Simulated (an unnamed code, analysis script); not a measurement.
# Magnetic pressure and spontaneous volume expansion of ferromagnetic hexagonal cobalt (P6₃/mmc)

A calculation that leaves out spin polarisation gives a magnetic metal too small a volume. The same effect, undone by heating, offsets thermal expansion in Invar-type alloys. I want to know how hard ferromagnetic order pushes on the cobalt lattice and how far the lattice gives way, using total energies and unpolarised pressures at three volumes.

The starting structure came from the Materials Project. Its cell holds four close-packed layers, not the two of ordinary hcp cobalt, though the space group is the same. I scale the cell evenly and hold its shape.

| quantity | symbol | value | unit | origin |
| --- | --- | --- | --- | --- |

Constants: 160.22 GPa per eV/Å³.

Energies per atom (common zero), pressure of the unpolarised state and local moment at three volumes (computed: unnamed code, r²SCAN, k mesh 19×19×5, smearing 0.1 eV, collinear, cell scaled evenly):

| point | V (Å³/atom) | E polarised (meV) | E unpolarised (meV) | P unpolarised (GPa) | moment of Co0 (μB) |
| --- | --- | --- | --- | --- | --- |
| 1 | 9.620 | 90.86 | 485.9 | 10.87 | 1.804 |
| 2 | 10.15 | 20.57 | 477.5 | −5.043 | 1.849 |
| 3 | 10.69 | 0 | 514.9 | −16.76 | 1.896 |

## Where the pressure comes from

On each branch $P=-dE/dV$. Subtracting the branches at equal volume gives

$$P_{mag}=P_{pol}-P_{unpol}=-\frac{d(E_{pol}-E_{unpol})}{dV}.$$

To see why this should be positive, I replace the d band by a rectangle of width $W$, with five states per spin and hence a density of states $5/W$ per spin. A moment $m$, in μB, requires moving $m/2$ electrons from minority to majority states. After $n$ have moved, the two filling levels lie $2nW/5$ apart, so the kinetic cost is

$$E_{kin}=\int_0^{m/2}\frac{2nW}{5}\,dn=\frac{m^2W}{20}.$$

The exchange gain is $-Im^2/4$, and I take $I$ as independent of volume because it is largely atomic. The change of $m$ with volume adds nothing to the first derivative: either the energy is stationary in $m$, or a full majority band pins $m$. Therefore

$$P_{mag}=-\frac{m^2}{20}\frac{dW}{dV}\equiv Cm^2.$$

Expansion narrows the band, so $dW/dV<0$ and the pressure is outward. In bonding language, the moved electrons occupy more antibonding states.

## Magnetic pressure from four energies

Integrating $P_{mag}$ from $V_1$ to $V_2$ and dividing by the step gives its exact mean over that interval:

$$P_{mag}=-\frac{(E_{pol,2}-E_{unpol,2})-(E_{pol,1}-E_{unpol,1})}{V_2-V_1}.$$

$$P_{mag}=-\frac{(20.57-477.5)-(90.86-485.9)}{10.15-9.620}\times10^{-3}\times160.22=18.7\ \text{GPa}$$

The numerator is $-61.89$ meV and the step $0.5300$ Å³. The factor $10^{-3}$ turns meV into eV, and $160.22$ turns eV/Å³ into GPa.

With the local moment averaged over points 1 and 2, the coupling is

$$C=\frac{18.7}{[(1.804+1.849)/2]^2}=5.61\ \text{GPa}/\mu_B^2.$$

## How far the lattice gives way

The unpolarised pressure changes sign between points 1 and 2. A straight line between them puts its zero at

$$V_0=9.620+0.5300\times\frac{10.87}{10.87-(-5.043)}=9.982\ \text{Å}^3/\text{atom}.$$

From $B=-V\,dP/dV$, with $B$ and the factor $1/V$ held constant over a small expansion,

$$P_{unpol}\approx-B_{unpol}\frac{V-V_0}{V_0}.$$

The polarised crystal rests where $P_{unpol}+P_{mag}=0$. If $P_{mag}$ is also held constant,

$$\omega=\frac{V-V_0}{V_0}=\frac{P_{mag}}{B_{unpol}}.$$

The modulus follows from the same straight line:

$$B_{unpol}=9.982\times\frac{15.91}{0.5300}=300\ \text{GPa},$$

$$\omega_1=\frac{18.7}{300}\times100=6.23\ \%.$$

I can let $P_{mag}$ vary by using the polarised branch. At $V_0$ its whole pressure is $P_{mag}$, and it must fall to zero along that branch, so the modulus that matters is

$$B_{pol}=V\frac{d^2E_{pol}}{dV^2}=B_{unpol}-V\frac{dP_{mag}}{dV}.$$

For the curvature at point 2, I take the difference of the two energy slopes and divide by the distance between the interval midpoints, $(V_3-V_1)/2$:

$$B_{pol}=\frac{2\times10.15}{1.070}\left[\frac{0-20.57}{10.69-10.15}-\frac{20.57-90.86}{10.15-9.620}\right]\times10^{-3}\times160.22.$$

The bracket is $94.53$ meV/Å³, which gives $B_{pol}=287$ GPa and

$$\omega_2=\frac{18.7}{287}\times100=6.52\ \%.$$

| step | symbol | value | unit |
| --- | --- | --- | --- |
| magnetic pressure between points 1 and 2 | $P_{mag}$ | 18.7 | GPa |
| equilibrium volume of the unpolarised state, linear interpolation of its pressure | $V_0$ | 9.982 | Å³/atom |
| bulk modulus of the unpolarised state between points 1 and 2 | $B_{unpol}$ | 300 | GPa |
| bulk modulus of the polarised state at the middle volume, from the curvature | $B_{pol}$ | 287 | GPa |
| volume change with the unpolarised modulus | $\omega_1$ | 6.23 | % |
| volume change with the polarised modulus | $\omega_2$ | 6.52 | % |
| magnetovolume coupling, P_mag over the square of the local moment | $C$ | 5.61 | GPa/μB² |

| quantity | by hand | reference | unit | hand value less reference |
| --- | --- | --- | --- | --- |
| magnetic pressure between points 1 and 2 | 18.7 | 18.6 (a) | GPa | +0.10 (+0.5 %) |
| volume change, unpolarised modulus | 6.23 | 7.41 (b) | % | −1.18 (−15.9 %) |
| volume change, polarised modulus | 6.52 | 7.41 (b) | % | −0.890 (−12.0 %) |

(a) Full calculation: unnamed code, r²SCAN, k mesh 19×19×5, smearing 0.1 eV, difference of the stress-tensor pressures of the two states, mean of points 1 and 2.

(b) Full calculation: unnamed code, r²SCAN, k mesh 19×19×5, smearing 0.1 eV, zero crossings of the stress-tensor pressures of both states, quadratic fits through neighbouring volumes.

## Weighing the comparison

The magnetic pressure agrees with the stress-tensor value within the rounding of the volumes, which alone can shift the step by up to about 1 %. Both numbers come from the same r²SCAN treatment, so this shows that energies and stresses are consistent; it is no test against real cobalt.

The volume change is a real miss: it falls below the full calculation by 1.18 percentage points with the unpolarised modulus and by 0.890 with the polarised one. The table shows the main cause. The unpolarised pressure falls by 15.91 GPa over the first volume step but by only about 12 GPa over the second, almost equal one. The lattice softens by about a quarter just where most of the expansion takes place, and my 300 GPa belongs to the stiff side. This raises the true $\omega$ by roughly a quarter.

The magnetic pressure works the other way. The energy gap between the branches widens by about 62 meV over the first step and 58 meV over the second, so $P_{mag}$ drops to about 17 GPa. This takes back roughly a tenth.

I can check this without a constant modulus. At point 3 the unpolarised pressure is −16.76 GPa, which a magnetic pressure of about 17 GPa nearly cancels. The polarised equilibrium therefore lies close to 10.69 Å³, about 7 % above $V_0$. Most of the miss is thus shown to come from the linear estimate. Part of the small remainder comes from $V_0$: the pressure curve bends upward, so the straight line puts its zero slightly too far out.

The closeness of 287 and 300 GPa is also misleading, because the two moduli belong to different volumes. Since $P_{mag}$ falls on expansion, the relation above makes the polarised branch the stiffer one at equal volume, even though the moment grows. The polarised estimate still comes out low because point 2 lies on the compressed, stiffer side of the middle of the path.

So, at this level of theory, order pushes with nearly 19 GPa and expands the lattice by about 7 % relative to an unpolarised crystal. For real cobalt I would read both as probably too high, since r²SCAN tends to exaggerate moments in itinerant ferromagnets; at fixed $C$, a moment 5 % too large raises the pressure by about 10 %. Nor is 7 % what a dilatometer would record on heating through the Curie point: local moments usually survive there in disordered form, and much of the expansion survives with them.

Measured cost of this study's runs, whether or not they are used above (unnamed code, SCF, Co, 4 atoms, k-mesh 19×19×5, cutoff 500 eV), all on 1 thread of Arm Neoverse N1, shared host:

| level | runs | wall time |
| --- | --- | --- |
| r2SCAN, spin-polarised | 16 | 2.5 to 4.8 min each |
| r2SCAN | 8 | 42 to 80 s each |
